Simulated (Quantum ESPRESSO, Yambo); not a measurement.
Two runs on CaS (Oldhamite).

The database entry behind the starting cell differs from later determinations by our own check (0.1 to 0.3 % short, probably kX units), so it need not match the best structure at ambient conditions.

The structure is cubic, space group Fm-3m (No. 225). Conventional cell: a = 5.686 Å, b = 5.686 Å, c = 5.686 Å, α = 90.00°, β = 90.00°, γ = 90.00°. Nearest to Ca lie 6 S at 2.84 Å. S has 6 Ca at 2.84 Å nearest. Farther neighbours and most contacts between anions are not listed.

```xyz
2
Lattice="0.0000 2.8430 2.8430 2.8430 0.0000 2.8430 2.8430 2.8430 0.0000" Properties=species:S:1:pos:R:3 pbc="T T T"
Ca    0.0000    0.0000    0.0000
S     2.8430    2.8430    2.8430
```

The cell and positions come from the Crystallography Open Database and are kept as given unless a step says otherwise.

The first (Yambo, G0W0 on PBE, norm-conserving files, 4×4×4 mesh, 112 bands, screening to 163.3 eV, Godby-Needs plasmon pole) moved the gap on the mesh from 2.35 eV to 4.24 eV.

What gap does the second give (Yambo, evGW0 on PBE, norm-conserving files, 4×4×4 mesh, 112 bands, screening to 163.3 eV, Godby-Needs plasmon pole, carried to self-consistency)?

4.45 eV, that is +0.22 eV from the first. Updating the levels in G widens the gap a little.

The 4×4×4 mesh is coarse for this cell, which bears on the long-range parts of exchange and screening.

Measured cost of this study's runs, whether or not they are used above (PBE, CaS, 2 atoms, cutoff 56 Ry), all on 4 MPI ranks of Intel Xeon Platinum 8259CL at 2.50GHz (Skylake/Cascade Lake), shared host:

| program | run | k-mesh | bands | wall time |
| --- | --- | --- | --- | --- |
| Quantum ESPRESSO's pw.x | SCF | 6×6×6 | – | 5.3 s |
| Quantum ESPRESSO's pw.x | states at fixed density | 4×4×4 | 112 | 5.6 s |

Each time is that of one step. Some steps read the files of earlier runs, which need not all be listed here.

[Paths, hosts, dates, memory and timing lines, banners, echoed tables and standing remarks are left out of the program output.]

[Logs are printed without paths, hosts, clocks, repeated set-up lines and the standing remarks that a program may print on its own settings, such as how far it seeks lower states.]

[Runs of the session that timed out or met a known fault of the program may be left out.]

[Hosts, paths, dates, database ids (printed as entryN), source tags and the programs' standing remarks are cut or masked in the printed files.]

[This study's Quantum ESPRESSO runs used version 7.5.]
